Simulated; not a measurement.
# MgI2 (layers cut from the bulk crystal): band gap by G0W0 on PBE, part 2 of 2

Aim: the quasiparticle gap of MgI2 (layers cut from the bulk crystal), starting from PBE.

PBE, then G0W0 on it, plane waves, PAW. Known limits of the many-body steps: finite bands, screening cutoff and k mesh; no spin-orbit coupling in G0W0; screening cutoff under 40 eV in some runs.

So far. Step 2 (Relaxation): The program's warnings for this run: band table not solved further. Step 3 (The PBE band structure): Over mesh and path the gap is 3.589 eV, from k = Γ to k = (0.500, 0.000, 0.000). The least direct gap found is 3.900 eV, at k = Γ.

## 4. The quasiparticle correction

G0W0 replaces the xc potential by a self-energy built once from the orbitals of the start. Levels are corrected in the window of bands that the input names, at points of the mesh.

This step: G0W0 on PBE, plane waves, PAW; PAW set soft_1.

The input, input.yaml:

```yaml
crystal:
  lattice:
    - [4.128293929, 0.0, 0.0]
    - [-2.0641469645, 3.5752074168, 0.0]
    - [0.0, 0.0, 57.3]
  atoms:
    - { symbol: I, position: [0.6666666667, 0.3333333333, 0.3513382712] }
    - { symbol: Mg, position: [0.0, 0.0, 0.3806744488] }
    - { symbol: I, position: [0.3333333333, 0.6666666667, 0.4099467153] }
    - { symbol: I, position: [0.6666666667, 0.3333333333, 0.470761918] }
    - { symbol: Mg, position: [0.0, 0.0, 0.5] }
    - { symbol: I, position: [0.3333333333, 0.6666666667, 0.529238082] }
    - { symbol: I, position: [0.6666666667, 0.3333333333, 0.5900532847] }
    - { symbol: Mg, position: [0.0, 0.0, 0.6193255512] }
    - { symbol: I, position: [0.3333333333, 0.6666666667, 0.6486617288] }
  periodic: [true, true, false]
kpoints:
  mp_grid: { grid: [6, 6, 1] }
hamiltonian:
  xc: pbe
  pseudopotentials: { kind: paw, paw: { folder: soft_1 } }
scf:
  occupations: { method: fixed }
  convergence: { dr2_threshold: 1.0e-10 }
gw:
  n_empty_bands: 1006
  ecut_chi: 65.0
  qp_bands: [v3, c3]
  qp_kpoints: band_edges
  screening: { model: contour_deformation }
```

Started as:

```console
$ dft run input.yaml --threads 3 --pin off --max-ram 92160MiB --backend cuda --events-out ev --progress --plain --runs-dir out --devices 1 --max-vram 13GiB
```

Numbers of over 12 decimals in the logs are rounded to 6 here.

What it wrote:

```text
GPUs: using 1 of 1 available (devices: 1).
[...]
GPU FFT provider: cuFFT
GPU libraries: cuBLAS 13.8.2, cuFFT 12.4.0, cuSOLVER 12.3.4
Crystal: 9 atoms, lattice volume = 845.720 Å³
Basis set: ecut = 420 eV, 16331 PW (Γ)
Bands: 80, of which v1, the nominal top of the filled ones, is band 66 counted from 1 (65 counted from 0)
Symmetry: 12 space group operations
[...]
k-points: 7 of 36
[...]
GPU buffer pool allocated for 345600 grid points (all kernels)
[...]
SCF iter  12: F=-50858.960078 eV  HF=-50858.960078 eV  |F-HF|=5.38e-10  |Δ(HF+E_count)|=  3.64e-11  Δρ=3.55e-8  dr2=1.32e-11  ethr=1.00e-12  ⟨swp⟩=32.0  Hψ=4239  notcnv=0
SCF 1 converged in 12 iterations: F = -50858.960078 eV  dr2 = 1.32e-11
[...]
the band table was solved once the SCF had ended and its energy, with any forces and stress, was formed, with the checks that follow a solve (2874 applications of the Hamiltonian). They found nothing against the state; the energy, forces and stress were not computed again (output.eigenvalues in the input reference)
[...]
G₀W₀ screening: q 1/7
[... further progress lines ...]
SCF converged after 12 iterations
Free energy (F): -50858.960078 eV
[...]
Internal energy: -50858.960078 eV  (E = F + TS)
E sigma→0 (E₀):  -50858.960078 eV
Fermi energy:    -6.325795 eV
[...]
--- Band table (eV; the first three rows and the last of 7) ---
  k-point 0: bands = [... 62 lower, -6.3510, -6.3510, -6.3258, -6.3258, -2.4255, -2.1171, -1.7202 (-1.7202°), -1.4351 (-1.4351°), ... 10 higher]
  k-point 1: bands = [... 62 lower, -6.5178, -6.4944, -6.4439, -6.3965, -1.6591 (-1.6591°), -1.5783 (-1.5783°), -1.4603 (-1.4603°), -0.8459 (-0.8459°), ... 10 higher]
  k-point 2: bands = [... 62 lower, -6.7963, -6.7903, -6.6986, -6.6285, -2.4001, -2.2434, -2.1373, -1.1019, ... 10 higher]
  k-point 6: bands = [... 62 lower, -7.1676, -7.1676, -6.9282, -6.9282, -2.2837, -1.9577, -1.5968, -0.3846, ... 10 higher]
  ° read free of the cell's end (the report's vacuum.weakly_bound_levels)
--- G₀W₀: contour deformation, 6 samples at zero and on the imaginary axis and 1 off it, 36 q-points, 1006 empty bands' worth ---
  eigenvalues of the whole cell's RPA ε∞ on this k-mesh (on a slab, of 1 + 4πα/V) = 1.2609, 2.1455, 2.1455; static W/v taken at q = 0 is 0.564285
  bands read: the sum over 1072 bands ends inside a degenerate multiplet in 1 slot, whose members it reads at an even weight; the widest, k=6: bands 1072 to 1073 (counted from 1) at 1/2 each
  gw.qp_kpoints: band_edges: 6 of 7 stored k-points solved, in 1 pass; an edge of the gap read off the rows below is read off those points alone
    valence top: of the k-points left out ik 5 came nearest to being solved in a further pass, in band 66 (counted from 1, as in the quasiparticle table): it holds the edge there only if its correction is more favourable than any solved in that band by at least 0.530 eV; those differ by 0.077 eV
    conduction bottom: of the k-points left out ik 5 came nearest to being solved in a further pass, in band 67 (counted from 1, as in the quasiparticle table): it holds the edge there only if its correction is more favourable than any solved in that band by at least 0.592 eV; those differ by 0.153 eV
    ik  band        ε_KS         Σx   Σc(E_QP)       V_xc       Z   E_QP_lin       E_QP  E_QP is
     0    64     -6.3510   -17.7512     1.6493   -15.0515  0.7956    -7.4162    -7.4013  root
     0    65     -6.3258   -17.7687     1.6624   -15.0875  0.7964    -7.3580    -7.3445  root
     0    66     -6.3258   -17.7687     1.6624   -15.0875  0.7964    -7.3580    -7.3445  root
     0    67     -2.4255    -7.0727    -3.2716   -11.1124  0.8265    -1.6514    -1.6574  root
     0    68     -2.1171    -6.9880    -3.2099   -11.0182  0.8260    -1.2893    -1.2968  root
     0    69     -1.7202    -7.2491    -3.3838   -11.4767  0.8200    -0.8682    -0.8764  root
     1    64     -6.4944   -17.5709     1.7359   -14.8009  0.7947    -7.5428    -7.5284  root
     1    65     -6.4439   -17.6760     1.6776   -14.9388  0.7947    -7.5189    -7.5035  root
     1    66     -6.3965   -17.7292     1.6884   -15.0194  0.7957    -7.4316    -7.4179  root
     1    67     -1.6591    -7.6374    -3.4272   -11.9337  0.8143    -0.7811    -0.7900  root
     1    68     -1.5783    -7.3986    -3.3773   -11.6698  0.8150    -0.6746    -0.6844  root
     1    69     -1.4603    -7.3798    -3.4836   -11.7425  0.8122    -0.5717    -0.5813  root
     2    64     -6.7903   -17.2954     1.8125   -14.4069  0.7919    -7.8829    -7.8663  root
     2    65     -6.6986   -17.4701     1.7464   -14.6296  0.7921    -7.8100    -7.7927  root
     2    66     -6.6285   -17.5465     1.7512   -14.7444  0.7935    -7.6946    -7.6793  root
     2    67     -2.4001    -6.5863    -3.3186   -10.6649  0.8158    -1.6337    -1.6401  root
     2    68     -2.2434    -6.5330    -3.3178   -10.6554  0.8147    -1.4313    -1.4388  root
     2    69     -2.1373    -6.4273    -3.3846   -10.5796  0.8144    -1.3629    -1.3697  root
     3    64     -6.9320   -17.2959     1.8395   -14.3574  0.7900    -8.0488    -8.0309  root
     3    65     -6.8270   -17.3831     1.7825   -14.4896  0.7908    -7.9563    -7.9380  root
     3    66     -6.7499   -17.4630     1.7847   -14.6118  0.7922    -7.8326    -7.8165  root
     3    67     -2.7366    -6.5428    -3.2492   -10.5253  0.8176    -1.9977    -2.0033  root
     3    68     -2.7179    -6.3920    -3.2000   -10.3521  0.8179    -1.9516    -1.9578  root
     3    69     -2.6460    -6.4239    -3.2402   -10.4015  0.8171    -1.9027    -1.9085  root
     4    64     -6.8741   -17.1651     1.8013   -14.2500  0.7914    -8.0062    -7.9879  root
     4    65     -6.7045   -17.3950     1.7700   -14.5297  0.7925    -7.8171    -7.7998  root
     4    66     -6.6055   -17.5135     1.7731   -14.6897  0.7935    -7.6714    -7.6561  root
     4    67     -1.5897    -7.6443    -3.4979   -12.0264  0.8074    -0.6958    -0.7055  root
     4    68     -1.5312    -7.6164    -3.4865   -12.0409  0.8062    -0.5817    -0.5932  root
     4    69     -1.5018    -7.5097    -3.5334   -11.9570  0.8058    -0.5771    -0.5880  root
     6    64     -7.1676   -17.0262     1.8847   -13.9697  0.7872    -8.3612    -8.3393  root
     6    65     -6.9282   -17.2993     1.8470   -14.3564  0.7902    -8.0419    -8.0241  root
     6    66     -6.9282   -17.2993     1.8470   -14.3564  0.7902    -8.0419    -8.0241  root
     6    67     -2.2837    -6.4362    -3.2739   -10.4408  0.8155    -1.5471    -1.5530  root
     6    68     -1.9577    -6.8364    -3.3219   -11.0032  0.8117    -1.1042    -1.1129  root
     6    69     -1.5968    -7.4557    -3.4852   -11.8530  0.8062    -0.6739    -0.6847  root
```

Elapsed: 87 s, on 1 × NVIDIA H100 80GB HBM3 (shared by 6 runs) with 3 threads of AMD EPYC 7R13 (Zen 3), shared host; peak memory 4.8 GiB; 2.3 min of CPU time.

Numbers from this step:

```
bands summed                                    : 1072
plane waves in the screening matrix             : 1029
q-points in the mesh                            : 36
G0W0 gap over the corrected points              : 5.341 eV
k of the valence top                            : 0, 0, 0
k of the conduction bottom                      : 0, -0.5, 0
starting gap on the mesh                        : 3.589 eV
Z at the valence top                            : 0.7964
Z at the conduction bottom                      : 0.8176
least direct G0W0 gap over the corrected points : 5.687 eV
```

Over 6 of 7 irreducible mesh points the G0W0 gap is 5.341 eV, from k = Γ to k = (0.000, -0.500, 0.000). The PBE gap of this run on the mesh is 3.589 eV. The two states that bound the G0W0 gap lie that far apart at the start, so the correction of the gap is 5.341 − 3.589 = +1.752 eV.

Labels follow the order of the start: v1 is the top filled band, c1 the lowest empty one; levels that stay degenerate share a row, the window can cut a multiplet, doubted levels are not marked in this list, bands outside the window were not corrected, and the list may be a part of the corrected levels. Levels before and after the correction, in eV, zero at the valence-band top of each column:

|  | conduction bottom | valence top |
| --- | --- | --- |
| Kohn-Sham | 3.59 | 0.00 |
| G0W0 | 5.34 | 0.00 |

```csv
,level,occupation,energy (eV)
Kohn-Sham,Γ v3,2,-0.025
Kohn-Sham,Γ v2-v1,2,0.000
Kohn-Sham,Γ c1,0,3.900
Kohn-Sham,Γ c2,0,4.209
Kohn-Sham,Γ c3,0,4.606
Kohn-Sham,(0 -0.5 0) v3,2,-0.606
Kohn-Sham,(0 -0.5 0) v2,2,-0.501
Kohn-Sham,(0 -0.5 0) v1,2,-0.424
Kohn-Sham,(0 -0.5 0) c1,0,3.589
Kohn-Sham,(0 -0.5 0) c2,0,3.608
Kohn-Sham,(0 -0.5 0) c3,0,3.680
G0W0,Γ v3,2,-0.057
G0W0,Γ v2-v1,2,0.000
G0W0,Γ c1,0,5.687
G0W0,Γ c2,0,6.048
G0W0,Γ c3,0,6.468
G0W0,(0 -0.5 0) v3,2,-0.686
G0W0,(0 -0.5 0) v2,2,-0.593
G0W0,(0 -0.5 0) v1,2,-0.472
G0W0,(0 -0.5 0) c1,0,5.341
G0W0,(0 -0.5 0) c2,0,5.387
G0W0,(0 -0.5 0) c3,0,5.436
```

The parts of the quasiparticle energy for the two states that bound the G0W0 gap, in eV on the run's own scale (QP = start + Σx + Σc − Vxc, with Σc at the quasiparticle energy):

```csv
edge,k,band,start,Σx,Σc,Vxc,Z,QP
valence top,Γ,65,−6.326,−17.769,1.662,−15.088,0.796,−7.345
conduction bottom,"(0.000, -0.500, 0.000)",67,−2.737,−6.543,−3.249,−10.525,0.818,−2.003
```

## 5. Spin-orbit coupling in PBE

This run has two-component orbitals with spin-orbit coupling.

This step: DFT, PBE with spin-orbit coupling, plane waves, PAW; PAW set soft_1.

Edit input.yaml of step 4 so:

```diff
@@ -18,13 +18,17 @@
   mp_grid: { grid: [6, 6, 1] }
+  band_path:
+    path: [[0.0, 0.0, 0.0], [0.5, 0.0, 0.0], [0.3333333333, 0.3333333333, 0.0]]
+    npoints: 1
 hamiltonian:
   xc: pbe
-  pseudopotentials: { kind: paw, paw: { folder: soft_1 } }
+  pseudopotentials: { kind: paw_fr, paw: { folder: soft_1 } }
 scf:
   occupations: { method: fixed }
-  convergence: { dr2_threshold: 1.0e-10 }
-gw:
-  n_empty_bands: 1006
-  ecut_chi: 65.0
-  qp_bands: [v3, c3]
-  qp_kpoints: band_edges
-  screening: { model: contour_deformation }
+  n_extra_bands: 14
+magnetization:
+  noncollinear: true
+  spin_orbit: true
+output:
+  eigenvalues: true
+  forces: true
+  stress: true
```

What it wrote:

```text
[...]
GPUs: using 1 of 1 available (devices: 1).
[...]
non-collinear run that drives no moment, with spin-orbit: no starting moment large enough to seed its density (crystal.atoms[].spin), no starting occupations that ask for one, no magnetisation constraint and no magnetic field, so the semilocal B_xc is pinned to zero
[...]
GPU FFT provider: cuFFT
GPU libraries: cuBLAS 13.8.2, cuFFT 12.4.0, cuSOLVER 12.3.4
Crystal: 9 atoms, lattice volume = 845.720 Å³
Basis set: ecut = 420 eV, 16331 PW (Γ), exchange–correlation on 60×60×768 points (8 copies of the dense FFT grid, shifted against one another)
Bands: 146, of which v1, the nominal top of the filled ones, is band 132 counted from 1 (131 counted from 0)
Symmetry: 12 space group operations + 12 with time reversal
[...]
k-points: 7 of 36
Projection manifold: j_resolved (fully-relativistic pseudo-atomic orbitals)
[...]
GPU buffer pool allocated for 345600 grid points (all kernels)
[...]
SCF iter   1: F=—  HF=-50877.657221 eV  |F-HF|=—  |Δ(HF+E_count)|=         —  Δρ=9.91e-3  dr2=1.59e0  dr2_m=0.00e0 (ungated)  ethr=1.24e-3  |M|=0.00e0 ∫|m|=0.00e0 μB  |m|>n=0.0e0 m-floor=0.0e0 τ_xc=0.0e0  β_m=0.30  ⟨swp⟩=2.0  Hψ=3195  notcnv=0  defer=68
[...]
spin=Noncollinear: Resta preconditioning applied to the charge; magnetization (m_x, m_y, m_z) channels mix plain (no charge-response kernel on spin).
[...]
site 6: m = (+0.0000, +0.0000, +0.0000) μB, |m| = 0.0000 μB  (R = 1.20 Å)
  site 7: m = (+0.0000, +0.0000, +0.0000) μB, |m| = 0.0000 μB  (R = 1.20 Å)
  site 8: m = (+0.0000, +0.0000, +0.0000) μB, |m| = 0.0000 μB  (R = 1.20 Å)
Free energy (F): -50877.294019 eV
[...]
Internal energy: -50877.294019 eV  (E = F + TS)
E sigma→0 (E₀):  -50877.294019 eV
Fermi energy:    -5.959880 eV
[...]
--- Forces (eV/Å), atoms counted from 1 ---
  atom   1  I      0.00000000    -0.00000000    -0.11113693
  atom   2  Mg    -0.00000000     0.00000000    -0.02662789
  atom   3  I      0.00000000     0.00000000     0.00242035
  atom   4  I      0.00000000    -0.00000000    -0.01617981
  atom   5  Mg    -0.00000000     0.00000000     0.00000000
  atom   6  I     -0.00000000     0.00000000     0.01617981
  atom   7  I     -0.00000000    -0.00000000    -0.00242035
  atom   8  Mg     0.00000000    -0.00000000     0.02662789
  atom   9  I      0.00000000     0.00000000     0.11113693
  max |Σ_I F_I| component: 1.16e-17 eV/Å
--- 2D stress c σ (N/m, compression-positive) ---
        3.154050       0.000000       0.000000
        0.000000       3.154050       0.000000
        0.000000       0.000000       0.000000
  P = ½ c Tr σ = 3.1541 N/m
--- Band table (eV; the first three rows and the last of 7) ---
  k-point 0: bands = [... 128 lower, -5.9863, -5.9863, -5.9599, -5.9599, -2.4128, -2.4128, -2.1037, -2.1037, ... 10 higher]
  k-point 1: bands = [... 128 lower, -6.2447, -6.2447, -6.1051, -6.1051, -1.6485 (-1.6485°), -1.6485 (-1.6485°), -1.5687 (-1.5687°), -1.5687 (-1.5687°), ... 10 higher]
  k-point 2: bands = [... 128 lower, -6.4695, -6.4695, -6.3805, -6.3805, -2.3902, -2.3902, -2.2336, -2.2336, ... 10 higher]
  k-point 6: bands = [... 128 lower, -6.9812, -6.9812, -6.7910, -6.7910, -2.2806, -2.2806, -1.9561, -1.9561, ... 10 higher]
  ° read free of the cell's end (the report's vacuum.weakly_bound_levels)
[key lines of the parts left out:]
SCF converged after 9 iterations
Magnetization: |M| = 0.0000 μB,  M = (+0.0000, +0.0000, +0.0000) μB
```

The job ended after 12 s (1 × NVIDIA H100 80GB HBM3 (shared by 6 runs) with 3 threads; peak memory 1.4 GiB; 18 s of CPU time).

This step gave:

| Property | Result |
| --- | --- |
| gap | 3.234 eV |
| valence top at | Γ |
| conduction bottom at | M |
| least direct gap | 3.547 eV |
| cell height | 57.30 Å |
| thickness between outer atoms | 17.04 Å |
| ionisation potential (top face) | 5.960 eV |
| electron affinity (top face) | 2.726 eV |

Over mesh and listed points the gap is 3.234 eV, from k = Γ to k = (0.500, 0.000, 0.000). The least direct gap found is 3.547 eV, at k = Γ. PBE+SOC against PBE: 3.234 − 3.589 = −0.355 eV, with the same mesh, set of files (read in its fully relativistic form for the spin-orbit run) and cutoff, and both edges at the same k points. The spin-orbit run sees mesh and listed points alone, so its gap is an upper bound: the coupling can move an edge off these points, and the change over the zone, its sign included where it is small, is not known.

## 6. The runs together

Each gap is the least one over the points named; times are wall times on shared hosts, not benchmarks. A G0W0 time includes the run's own self-consistent start. Runs with listed points see these and the mesh alone, so an edge that moves elsewhere is missed. Rows marked * are further runs, not shown as steps, whose inputs differ from the G0W0 step on the same start in the columns given; solver thresholds can differ too. Symmetry makes (0.500, 0.000, 0.000) and (0.000, -0.500, 0.000) one point.

```
    level   mesh       files, cutoff  bands summed, screening                          points  gap (eV)  valence top       conduction bottom  least direct gap (eV)  time
      PBE  6×6×1  soft_1 PAW, 420 eV                        -                   mesh and path     3.589            Γ   (0.500, 0.000, 0.000)                  3.900  11 s
  PBE+SOC  6×6×1  soft_1 PAW, 420 eV                        -          mesh and listed points     3.234            Γ   (0.500, 0.000, 0.000)                  3.547  12 s
G0W0@PBE*  6×6×1  soft_1 PAW, 420 eV               480, 36 eV  6 of 7 irreducible mesh points     5.215            Γ  (0.000, -0.500, 0.000)                  5.508  40 s
 G0W0@PBE  6×6×1  soft_1 PAW, 420 eV              1072, 65 eV  6 of 7 irreducible mesh points     5.341            Γ  (0.000, -0.500, 0.000)                  5.687  87 s
```

## 7. Results

| Property | Result |
| --- | --- |
| PBE gap over mesh and path | 3.589 eV, from k = Γ to k = (0.500, 0.000, 0.000) |
| G0W0@PBE gap over 6 of 7 irreducible mesh points | 5.341 eV, from k = Γ to k = (0.000, -0.500, 0.000) |
| PBE+SOC gap over mesh and listed points | 3.234 eV |
| GW settings | 6×6×1 mesh, 1006 empty bands, screening to 65 eV, PAW set soft_1 files |
| known limits | finite bands, screening cutoff and k mesh; no spin-orbit coupling in G0W0; screening cutoff under 40 eV in some runs |

**Reading.** Over 6 of 7 irreducible mesh points the G0W0 gap is 5.341 eV, from k = Γ to k = (0.000, -0.500, 0.000). The PBE gap of this run on the mesh is 3.589 eV. The two states that bound the G0W0 gap lie that far apart at the start, so the correction of the gap is 5.341 − 3.589 = +1.752 eV. The valence state moves by −7.345 − (−6.326) = −1.019 eV and the conduction state by −2.003 − (−2.737) = +0.734 eV, on the run's own scale; with 480 bands the edge states move by −0.699 and +0.926 eV, so the split between the edges depends on the bands and cutoff. Both edges that PBE shows over mesh and path lie at k points where levels were corrected. Levels at other points were not corrected, so a lower G0W0 gap elsewhere in the zone is not ruled out. From 480 bands and 36 eV to 1072 bands and 65 eV the gap moves by 5.341 − 5.215 = +0.126 eV; bands and screening cutoff rise together, so their parts are not told apart. Two runs can't test a law of convergence, so the limit is not known. PBE+SOC against PBE: 3.234 − 3.589 = −0.355 eV, with the same mesh, set of files (read in its fully relativistic form for the spin-orbit run) and cutoff, and both edges at the same k points. The spin-orbit run sees mesh and listed points alone, so its gap is an upper bound: the coupling can move an edge off these points, and the change over the zone, its sign included where it is small, is not known. What spin-orbit coupling does to the G0W0 levels was not computed, so no sum with the G0W0 gap is formed. The G0W0 runs are scalar-relativistic. No pair of G0W0 runs that differ in the mesh alone is shown (6×6×1 is a supercell whose nearest images lie 25 Å apart), so the error from the mesh is not known here. G0W0 is shown with one set of atomic data (soft_1 PAW), so the error from the files is not known here. A screening cutoff under 40 eV is crude: G0W0@PBE with 480 bands at 36 eV.

[Paths, hosts, dates, memory and timing lines, banners, echoed tables and standing remarks are left out of the program output.]

[Logs are printed without paths, hosts, clocks, repeated set-up lines and the standing remarks that a program may print on its own settings, such as how far it seeks lower states.]

[Runs of the session that timed out or met a known fault of the program may be left out.]

[Cells called generated may have been cut or substituted from an entry of the Crystallography Open Database or the Materials Project.]

[Hosts, paths, dates, database ids (printed as entryN), source tags and the programs' standing remarks are cut or masked in the printed files.]
